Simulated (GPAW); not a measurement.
# B K ELNES/XANES of LiB (P6_3/mmc) from DFT, part 2 of 3

What does one-electron theory with a core hole give for the B K edge of LiB (P6_3/mmc)?

GPAW 26.7.0; X-ray absorption from dipole matrix elements to empty bands, plane-wave PAW LDA.

So far. Step 2 (Ground state of the crystal): The mesh shows no gap, so the system is treated as a metal and the core electron is put at the Fermi level (neutral cell). Step 3 (Spectrum without a core hole, B atom 1): Main maxima below 24 eV (height): 0.2 eV (0.54), 1.6 eV (0.76), 4.3 eV (1.08), 6.2 eV (1.49), 8.6 eV (1.91), 12.0 eV (1.34) and 21.3 eV (1.20). A K edge sees empty p states on the absorber.

## 5. Spectrum with XCH, B atom 1

The holes are 6.9 Å apart. In GPAW the data set carries the hole's charge, so charge=0 means a charged cell and charge=-1 a neutral one. The excited electron is kept in the cell, where it fills the lowest empty states and screens the hole. After the field has converged, empty bands are computed with the density fixed and the dipole matrix elements are summed.

xas.py reads:

```python
import numpy as np
from ase import Atoms
from ase.parallel import parprint, paropen
from gpaw import GPAW, PW, FermiDirac, Mixer, MixerDif, setup_paths
from gpaw.test import gen
setup_paths.insert(0, '.')
gen('B', name='fch1s', xcname='LDA', corehole=(1, 0, 1), write_xml=True)
from gpaw.mpi import world
world.barrier()

atoms = Atoms('B12Li12',
    cell=[[0, -6.94501075, 0],
     [6.01455574, -3.47250537, 0],
     [-2.00485191, 3.47250537, 6.19076044]],
    scaled_positions=[[0.125, 0.125, 0.375],
     [0.45833333, 0.45833333, 0.375],
     [0.29166667, 0.29166667, 0.875],
     [0.79166667, 0.79166667, 0.375],
     [0.625, 0.625, 0.875],
     [0.95833333, 0.95833333, 0.875],
     [0.04166667, 0.04166667, 0.125],
     [0.375, 0.375, 0.125],
     [0.20833333, 0.20833333, 0.625],
     [0.70833333, 0.70833333, 0.125],
     [0.54166667, 0.54166667, 0.625],
     [0.875, 0.875, 0.625],
     [0.79166667, 0.45833333, 0.375],
     [0.125, 0.79166667, 0.375],
     [0.95833333, 0.625, 0.875],
     [0.45833333, 0.125, 0.375],
     [0.29166667, 0.95833333, 0.875],
     [0.625, 0.29166667, 0.875],
     [0.70833333, 0.04166667, 0.125],
     [0.04166667, 0.375, 0.125],
     [0.875, 0.20833333, 0.625],
     [0.375, 0.70833333, 0.125],
     [0.20833333, 0.54166667, 0.625],
     [0.54166667, 0.875, 0.625]],
    pbc=True)
atoms.calc = calc = GPAW(legacy_gpaw=True, mode=PW(500), xc='LDA', setups={0: 'fch1s'},
    kpts={'size': (3, 3, 3), 'gamma': True}, occupations=FermiDirac(0.1),
    charge=-1, mixer=Mixer(0.1, 5, 50), maxiter=150,
    convergence={'density': 0.0001}, txt='scf.txt')
energy = atoms.get_potential_energy() + calc.get_reference_energy()
ef = calc.get_fermi_level()
out = dict(energy=energy, fermi=ef, forces=atoms.get_forces().tolist())
parprint(f'all-electron energy {energy:.4f} eV, Fermi level {ef:.4f} eV')
ev = np.array([[calc.get_eigenvalues(k, s) for k in range(len(calc.get_ibz_k_points()))] for s in range(calc.get_number_of_spins())])
out['homo'], out['lumo'], out['counts'] = ev[ev < ef].max(), ev[ev > ef].min(), sorted(set((ev < ef).sum((0, 2)).tolist()))
out['filled'] = (ev[:, 0] < ef).sum(1).tolist()

from ase.units import Ha
from gpaw.xas import dipole_matrix_elements
nb = int(calc.get_number_of_electrons() / 2) + 156
top, nb = nb, nb + 8 + nb // 12
nscf = calc.fixed_density(kpts={'size': (4, 4, 4), 'gamma': True}, nbands=nb,
    convergence={'bands': top, 'eigenstates': 1e-5}, maxiter=60, txt='nscf.txt')
cell = atoms.cell.array
ops = [cell.T @ U.T @ np.linalg.inv(cell.T) for U in nscf.wfs.kd.symmetry.op_scc]
E = np.arange(-6, 34, 0.1)
fwhm = np.interp(E, [4, 25], [0.9, 3.5])
Y, X, zero, highest = 0, 0, 1e9, 1e9
for spin in range(nscf.get_number_of_spins()):
    wfs = nscf.wfs
    A = dipole_matrix_elements(wfs.setups[0])
    eps = np.zeros((wfs.kd.nibzkpts, nb))
    d = np.zeros((3, A.shape[1], wfs.kd.nibzkpts, nb), complex)
    for kpt in wfs.kpt_u:
        if kpt.s == spin and 0 in kpt.P_ani:
            eps[kpt.k] = kpt.eps_n * Ha
            d[:, :, kpt.k] = (kpt.weight * wfs.nspins / 2) ** 0.5 * np.inner(A, kpt.P_ani[0])
    world.sum(eps)
    world.sum(d)
    T = np.einsum('amkn,bmkn->abkn', d, d.conj()).real
    T = sum(np.einsum('ai,ijkn,bj->abkn', R, T, R) for R in ops) / len(ops)
    empty = eps > ef
    zero, highest = min(zero, eps[empty].min()), min(highest, eps[:, top - 1].min())
    lines = [(eps, T, empty)] if spin == 0 else lines + [(eps, T, empty)]
for eps, T, empty in lines:
    f = np.einsum('aakn->akn', T).reshape(3, -1)
    x = eps.ravel() - zero
    w = np.interp(x, E, fwhm) / 2.35482
    g = np.exp(-0.5 * ((E[:, None] - x) / w) ** 2) / (w * (2 * np.pi) ** 0.5)
    Y = Y + (f * empty.ravel()) @ g.T
    X = X + (f * ~empty.ravel()) @ g.T
out.update(E=E.round(2).tolist(), xas=Y.tolist(), xes=X.tolist(), zero=zero, valid=highest - zero, nk=len(eps), nb=nb)
for i in range(0, len(E), 10):
    parprint(f'{E[i]:7.2f}', *(f'{v:10.3e}' for v in Y[:, i]))
import json
with paropen('out.json', 'w') as f:
    json.dump(out, f)
```

Command:

```bash
> OMP_NUM_THREADS=1 mpirun -n 4 gpaw python xas.py
```

Numbers of over 12 decimals in the logs are rounded to 6 here.

The log of the run:

```text
Input parameters:
  charge: -1
  convergence: {density: 0.0001}
  kpts: {gamma: True,
         size: (3, 3, 3)}
  maxiter: 150
  mixer: {backend: pulay,
          beta: 0.1,
          method: separate,
          nmaxold: 5,
          weight: 50}
  mode: {ecut: 500.0,
         name: pw}
  occupations: {fixmagmom: False,
                name: fermi-dirac,
                width: 0.1}
  setups: {0: fch1s}

Initialize ...

[... PAW data sets ...]

Reference energy: -10141.823049  # eV

Spin-paired calculation

[... convergence settings ...]
Symmetries present (total): 1
  [... symmetry matrices ...]

27 k-points: 3 x 3 x 3 Monkhorst-Pack grid
14 k-points in the irreducible part of the Brillouin zone
       k-points in crystal coordinates                weights
   0:     0.00000000    0.00000000    0.00000000          1/27
   1:     0.00000000    0.00000000    0.33333333          2/27
   2:     0.00000000    0.33333333   -0.33333333          2/27
   3:     0.00000000    0.33333333    0.00000000          2/27
   4:     0.00000000    0.33333333    0.33333333          2/27
   5:     0.33333333   -0.33333333   -0.33333333          2/27
   6:     0.33333333   -0.33333333    0.00000000          2/27
   7:     0.33333333   -0.33333333    0.33333333          2/27
   8:     0.33333333    0.00000000   -0.33333333          2/27
   9:     0.33333333    0.00000000    0.00000000          2/27
          ...
  13:     0.33333333    0.33333333    0.33333333          2/27

Wave functions: Plane wave expansion
  Cutoff energy: 500.000 eV
  Number of coefficients (min, max): 6538, 6593
  Pulay-stress correction: 0.000000 eV/Ang^3 (de/decut=0.000000)
  Using FFTW library
  Wavefunction extrapolation:
    Improved wavefunction reuse through dual PAW basis

Occupation numbers: Fermi-Dirac:
  width: 0.1000  # eV

Eigensolver
   Davidson(niter=2)

Densities:
  Coarse grid: 36*36*40 grid
  Fine grid: 72*72*80 grid
  Total Charge: 0.000000

Density mixing:
  Method: separate
  Backend: pulay
  Linear mixing parameter: 0.1
  old densities: 5
  Width of damping distribution: 1.1
  Damping of long wavelength oscillations: 50

[... Hamiltonian set-up ...]
Number of atoms: 24
Number of atomic orbitals: 96
Number of bands in calculation: 34
Number of valence electrons: 49
Bands to converge: occupied

... initialized

Initializing position-dependent things.

Density initialized from atomic densities
Creating initial wave functions:
  34 bands from LCAO basis set

            B
          Li        Li
            B  B
                Li
            BLiB B
         Lii       Lii
            B B LB
             Li
              B  B
         Li        Li
                 B

Atomic positions and initial magnetic moments

Positions:
   0 B      0.000000   -0.000000    2.321535    ( 0.0000,  0.0000,  0.0000)
   1 B      2.004852   -3.472505    2.321535    ( 0.0000,  0.0000,  0.0000)
   2 B      0.000000   -0.000000    5.416915    ( 0.0000,  0.0000,  0.0000)
   3 B      4.009704   -6.945011    2.321535    ( 0.0000,  0.0000,  0.0000)
   4 B      2.004852   -3.472505    5.416915    ( 0.0000,  0.0000,  0.0000)
   5 B      4.009704   -6.945011    5.416915    ( 0.0000,  0.0000,  0.0000)
   6 B      0.000000   -0.000000    0.773845    ( 0.0000,  0.0000,  0.0000)
[...]
21 Li     4.009704   -4.630007    0.773845    ( 0.0000,  0.0000,  0.0000)
  22 Li     2.004852   -1.157502    3.869225    ( 0.0000,  0.0000,  0.0000)
  23 Li     4.009704   -4.630007    3.869225    ( 0.0000,  0.0000,  0.0000)

Unit cell:
           periodic     x           y           z      points  spacing
  1. axis:    yes    0.000000   -6.945011    0.000000    36     0.1589
  2. axis:    yes    6.014556   -3.472505    0.000000    36     0.1589
  3. axis:    yes   -2.004852    3.472505    6.190760    40     0.1548

  Lengths:   6.945011   6.945011   7.375855
  Angles:  118.085823 118.085823  60.000000

Effective grid spacing dv^(1/3) = 0.1709

iter:   1  -147.550323
iter:   2  -139.589658   -0.97  -0.62
iter:   3  -133.555553   -0.83  -0.73
iter:   4  -132.668943   -1.47  -1.00
iter:   5  -132.494787   -1.56  -1.20
iter:   6  -132.480387   -2.46  -1.47
iter:   7  -132.471291c  -2.83  -1.82
iter:   8  -132.466776c  -4.20  -2.16
iter:   9  -132.463020c  -3.29  -2.27
iter:  10  -132.462985c  -4.23  -2.67
iter:  11  -132.462769c  -5.63  -2.77
iter:  12  -132.462637c  -4.44  -2.83
iter:  13  -132.462530c  -5.13  -3.03
iter:  14  -132.462525c  -5.73  -3.33
iter:  15  -132.462511c  -6.45  -3.50
iter:  16  -132.462501c  -6.53  -3.60
iter:  17  -132.462495c  -6.96  -3.99
iter:  18  -132.462494c  -7.69c -4.17c

Converged after 18 iterations.

Dipole moment: (-0.042639, 0.073853, -0.202575) |e|*Ang

Energy contributions relative to reference atoms: (reference = -10141.823049)

Kinetic:       +117.753972
Potential:     -107.248931
External:        +0.000000
XC:            -142.780541
Entropy (-ST):   -0.118364
Local:           -0.127812
SIC:             +0.000000
--------------------------
Free energy:   -132.521676
Extrapolated:  -132.462494

Showing only first 2 kpts
 Kpt  Band  Eigenvalues  Occupancy
  0    22      4.20218    0.00269
  0    23      4.20219    0.00269
  0    24      4.72038    0.00002
  0    25      4.72038    0.00002

  1    22      2.51510    1.99993
  1    23      2.60811    1.99982
  1    24      3.30263    1.83146
[...]
Fermi level: 3.54120

No gap
No difference between direct/indirect transitions

Forces in eV/Ang:
  0 B     0.00000    0.00000   -0.00000
  1 B    -0.00000   -0.00000   -0.12304
  2 B    -0.00000   -0.00000   -0.50229
  3 B    -0.00000    0.00000    0.12304
  4 B    -0.00000   -0.00000    0.00000
  5 B    -0.00000   -0.00000    0.50229
  6 B    -0.00000   -0.00000    2.28539
[...]
21 Li   -0.07431   -0.05304   -0.04992
 22 Li    0.07431   -0.05304    0.04992
 23 Li   -0.08309   -0.03784    0.04992
Scalar-relativistic atomic LDA calculation for B (Boron, Z=5)
Core hole in 1s state (1s occupation: 1.0)
300 radial gridpoints.
|------------------------------------------------|
|------------------------------------------------|
[... the atom generator's iteration count ...]

Energy contributions:
-------------------------
Kinetic:      +16.693400
XC:            -2.260601
Potential:    -31.255183
-------------------------
Total:        -16.822384

state      eigenvalue         ekin         rmax
-----------------------------------------------
1s^1.0 :    -8.526766    11.791826        0.204
2s^2.0 :    -0.864526     1.675176        1.279
2p^1.0 :    -0.653666     1.551222        1.105
-----------------------------------------------
(units: Bohr and Hartree)

Generating PAW setup
Kinetic energy of the core from tauc = 11.795725
Cutoffs:
rc(s)=1.200
rc(p)=1.200
rc(d)=1.200
rc(vbar)=1.080
rc(comp)=1.200
rc(nct)=1.200

Kinetic energy of the core states: 11.791826
Charge: 1.0
Core electrons: 1.0
Valence electrons: 3.0
Pseudo-core charge: 0.037612
Shape function alpha=6.944
Pseudo-electron charge 3.041132
state    eigenvalue         norm
--------------------------------
2s(2) :    -0.864526     1.030522
*s    :     0.135474
2p(1) :    -0.653666     0.942475
*p    :     0.346334
*d    :     0.000000
--------------------------------

Diagonalizing with gridspacing h=0.050

state   all-electron     PAW
-------------------------------
2s:      -0.864526    -0.865247
2p:      -0.653666    -0.654690
*d:                   -0.075592
*f:                   -0.015154
-------------------------------
all-electron energy -10274.2855 eV, Fermi level 3.5412 eV
[...]
31.00  2.436e-04  2.436e-04  1.257e-04
  32.00  2.648e-04  2.648e-04  9.662e-05
  33.00  2.870e-04  2.869e-04  9.325e-05
```

Run time: 5.3 min. Hardware: 4 MPI ranks of Arm Neoverse V2, shared host; peak memory 0.7 GiB; 21 min of CPU time.

The B K spectrum, B atom 1, excited-electron core hole (neutral cell) (energy from the lowest empty level; intensity scaled to a mean of 1 over the first 20 eV; polarised curves are means over the symmetry-equivalent atoms):

```
E (eV)  isotropic  ε ⊥ c  ε ∥ c
  -2.0       0.00   0.00   0.00
  -1.5       0.00   0.00   0.00
  -1.0       0.00   0.00   0.00
  -0.5       0.07   0.11   0.00
   0.0       0.40   0.60   0.01
   0.5       0.75   1.11   0.03
   1.0       0.82   1.20   0.06
   1.5       0.70   1.03   0.06
   2.0       0.71   1.03   0.06
   2.5       0.90   1.27   0.16
   3.0       0.95   1.27   0.31
   3.5       1.20   1.55   0.51
   4.0       1.68   2.11   0.81
   4.5       1.94   2.40   1.02
   5.0       1.73   2.12   0.94
   5.5       1.53   1.89   0.82
   6.0       1.39   1.68   0.81
   6.5       1.31   1.53   0.87
   7.0       1.40   1.54   1.13
   7.5       1.57   1.61   1.50
   8.0       1.56   1.54   1.62
   8.5       1.31   1.27   1.39
   9.0       0.96   0.92   1.03
   9.5       0.71   0.70   0.73
  10.0       0.65   0.70   0.55
  10.5       0.75   0.86   0.52
  11.0       0.90   1.04   0.62
  11.5       0.99   1.10   0.76
  12.0       0.97   1.01   0.89
  12.5       0.89   0.87   0.94
  13.0       0.80   0.76   0.89
  13.5       0.70   0.67   0.76
  14.0       0.60   0.59   0.62
  14.5       0.52   0.51   0.53
  15.0       0.49   0.45   0.56
  15.5       0.52   0.44   0.69
  16.0       0.59   0.45   0.87
  16.5       0.69   0.49   1.07
  17.0       0.80   0.57   1.25
  17.5       0.91   0.68   1.38
  18.0       1.00   0.78   1.45
  18.5       1.07   0.86   1.47
  19.0       1.10   0.92   1.46
  19.5       1.11   0.94   1.45
  20.0       1.11   0.94   1.46
  20.5       1.10   0.92   1.46
  21.0       1.07   0.88   1.45
  21.5       1.02   0.82   1.41
  22.0       0.95   0.75   1.37
  22.5       0.90   0.68   1.34
  23.0       0.86   0.61   1.35
  23.5       0.85   0.57   1.41
  24.0       0.86   0.54   1.50
  24.5       0.88   0.52   1.60
  25.0       0.90   0.52   1.67
  25.5       0.90   0.51   1.69
  26.0       0.88   0.50   1.63
  26.5       0.84   0.49   1.53
  27.0       0.78   0.47   1.39
  27.5       0.72   0.46   1.23
  28.0       0.66   0.46   1.06
  28.5       0.61   0.46   0.89
  29.0       0.56   0.48   0.73
  29.5       0.52   0.49   0.58
  30.0       0.49   0.50   0.45
  30.5       0.46   0.52   0.35
```

Main maxima below 24 eV (height): 0.9 eV (0.82), 4.5 eV (1.94), 7.7 eV (1.60), 11.6 eV (0.99) and 19.7 eV (1.12). 

The total-energy difference is 189.79 eV. One term is added: -5.56 eV, since the hole is spin-paired here and a spin-polarised one costs that much less in the free atom (computed apart). The photon energy is then 184.23 eV. The functional leaves an error in such absolute values: in the free atom LDA prices this hole 2.2 eV below PBE (computed apart), and PBE is itself good to a few eV.

## 6. Spectrum with FCH, B atom 1

The holes are 6.9 Å apart. In GPAW the data set carries the hole's charge, so charge=0 means a charged cell and charge=-1 a neutral one. The excited electron is left out and a uniform background balances the charge. After the field has converged, empty bands are computed with the density fixed and the dipole matrix elements are summed.

Changed against the first core-hole run: core hole to FCH.

xas.py: that of step 5 with these lines changed.

```diff
@@ -41,3 +41,3 @@
     kpts={'size': (3, 3, 3), 'gamma': True}, occupations=FermiDirac(0.1),
-    charge=-1, mixer=Mixer(0.1, 5, 50), maxiter=150,
+    charge=0, mixer=Mixer(0.1, 5, 50), maxiter=150,
     convergence={'density': 0.0001}, txt='scf.txt')
```

The log of the run:

```text
Input parameters:
  convergence: {density: 0.0001}
  kpts: {gamma: True,
         size: (3, 3, 3)}
  maxiter: 150
  mixer: {backend: pulay,
          beta: 0.1,
          method: separate,
          nmaxold: 5,
          weight: 50}
  mode: {ecut: 500.0,
         name: pw}
  occupations: {fixmagmom: False,
                name: fermi-dirac,
                width: 0.1}
  setups: {0: fch1s}

Initialize ...

[...]
*p    :     0.346334
*d    :     0.000000
--------------------------------

Diagonalizing with gridspacing h=0.050

state   all-electron     PAW
-------------------------------
2s:      -0.864526    -0.865247
2p:      -0.653666    -0.654690
*d:                   -0.075592
*f:                   -0.015154
-------------------------------
all-electron energy -10277.7118 eV, Fermi level 3.2767 eV
[...]
32.00  2.567e-04  2.567e-04  9.838e-05
  33.00  2.797e-04  2.797e-04  9.194e-05
[key lines of the parts left out:]
Converged after 18 iterations.
Dipole moment: (-0.047066, 0.081521, -0.187017) |e|*Ang
Free energy:   -135.936961
Fermi level: 3.27666
```

Elapsed: 5.2 min, on 4 MPI ranks; peak memory 0.69 GiB; 21 min of CPU time.

```
E (eV)  first run  this run
  -2.0       0.00      0.00
  -1.0       0.00      0.01
   0.0       0.40      0.53
   1.0       0.82      0.84
   2.0       0.71      0.68
   3.0       0.95      0.92
   4.0       1.68      1.37
   5.0       1.73      1.89
   6.0       1.39      1.50
   7.0       1.40      1.35
   8.0       1.56      1.57
   9.0       0.96      1.15
  10.0       0.65      0.66
  11.0       0.90      0.80
  12.0       0.97      0.99
  13.0       0.80      0.86
  14.0       0.60      0.67
  15.0       0.49      0.51
  16.0       0.59      0.54
  17.0       0.80      0.73
  18.0       1.00      0.95
  19.0       1.10      1.09
  20.0       1.11      1.12
  21.0       1.07      1.09
  22.0       0.95      1.00
  23.0       0.86      0.88
  24.0       0.86      0.85
  25.0       0.90      0.90
  26.0       0.88      0.90
  27.0       0.78      0.81
  28.0       0.66      0.69
  29.0       0.56      0.58
  30.0       0.49      0.50
```

Against the first run the r.m.s. difference is 9 %. The highest intensity below 16 eV goes from 4.5 eV (1.94) to 4.8 eV (1.92).

The photon energy of the zero moves by -0.15 eV.

## 7. Supercell without a hole, the energy reference

The cell and mesh change for the next run, so it gets a reference energy of its own.

scf.py reads:

```python
import numpy as np
from ase import Atoms
from ase.parallel import parprint, paropen
from gpaw import GPAW, PW, FermiDirac, Mixer, MixerDif, setup_paths
from gpaw.test import gen
setup_paths.insert(0, '.')
gen('B', name='nch1s', xcname='LDA', corehole=(1, 0, 0), write_xml=True)
from gpaw.mpi import world
world.barrier()

atoms = Atoms('B4Li4',
    cell=[[2.00485191, -3.47250537, 0],
     [-2.00485191, -3.47250537, 0],
     [0, 0, -6.19076044]],
    scaled_positions=[[0, 0, 0.625],
     [0, 0, 0.125],
     [0, 0, 0.875],
     [0, 0, 0.375],
     [0.33333333, 0.33333333, 0.625],
     [0.33333333, 0.33333333, 0.125],
     [0.66666667, 0.66666667, 0.875],
     [0.66666667, 0.66666667, 0.375]],
    pbc=True)
atoms.calc = calc = GPAW(legacy_gpaw=True, mode=PW(500), xc='LDA', setups={0: 'nch1s'},
    kpts={'size': (5, 5, 3), 'gamma': True}, occupations=FermiDirac(0.1),
    charge=0, mixer=Mixer(0.1, 5, 50), maxiter=150,
    convergence={'density': 0.0001}, txt='scf.txt')
energy = atoms.get_potential_energy() + calc.get_reference_energy()
ef = calc.get_fermi_level()
out = dict(energy=energy, fermi=ef, forces=atoms.get_forces().tolist())
parprint(f'all-electron energy {energy:.4f} eV, Fermi level {ef:.4f} eV')
ev = np.array([[calc.get_eigenvalues(k, s) for k in range(len(calc.get_ibz_k_points()))] for s in range(calc.get_number_of_spins())])
out['homo'], out['lumo'], out['counts'] = ev[ev < ef].max(), ev[ev > ef].min(), sorted(set((ev < ef).sum((0, 2)).tolist()))
out['filled'] = (ev[:, 0] < ef).sum(1).tolist()
import json
with paropen('out.json', 'w') as f:
    json.dump(out, f)
```

Command:

```bash
> OMP_NUM_THREADS=1 mpirun -n 4 gpaw python scf.py
```

The log of the run:

```text
Input parameters:
  convergence: {density: 0.0001}
  kpts: {gamma: True,
         size: (5, 5, 3)}
  maxiter: 150
  mixer: {backend: pulay,
          beta: 0.1,
          method: separate,
          nmaxold: 5,
          weight: 50}
  mode: {ecut: 500.0,
         name: pw}
  occupations: {fixmagmom: False,
                name: fermi-dirac,
                width: 0.1}
  setups: {0: nch1s}

Initialize ...

[...]
--------------------------------
2s(2) :    -0.344821     1.005361
*s    :     0.655179
2p(1) :    -0.136481     0.982498
*p    :     0.863519
*d    :     0.000000
--------------------------------

Diagonalizing with gridspacing h=0.050

state   all-electron     PAW
-------------------------------
2s:      -0.344821    -0.345234
2p:      -0.136481    -0.136840
*d:                    0.041809
*f:                    0.072211
-------------------------------
all-electron energy -3487.9772 eV, Fermi level 3.5364 eV
[key lines of the parts left out:]
Converged after 13 iterations.
Dipole moment: (0.000000, -0.000000, -0.000000) |e|*Ang
Free energy:    -39.110674
Fermi level: 3.53644
```

Elapsed: 3.9 s, on 4 MPI ranks; peak memory 0.19 GiB.

[end of part 2 of 3]

[Banner, clock and machine lines of the logs are left out without a mark of their own.]

[Logs are printed without paths, hosts, clocks, repeated set-up lines and the standing remarks that a program may print on its own settings, such as how far it seeks lower states.]

[Hosts, paths, dates, database ids (printed as entryN), source tags and the programs' standing remarks are cut or masked in the printed files.]

[Lists of maxima count a maximum above −3 eV only where it reaches 4 % of the highest in the window and stands out from its surroundings by 2 % of it (1.5 % where it reaches 55 %); shoulders and weaker maxima are passed over, and of the rest the first, up to two pre-edge ones and the few strongest are named.]
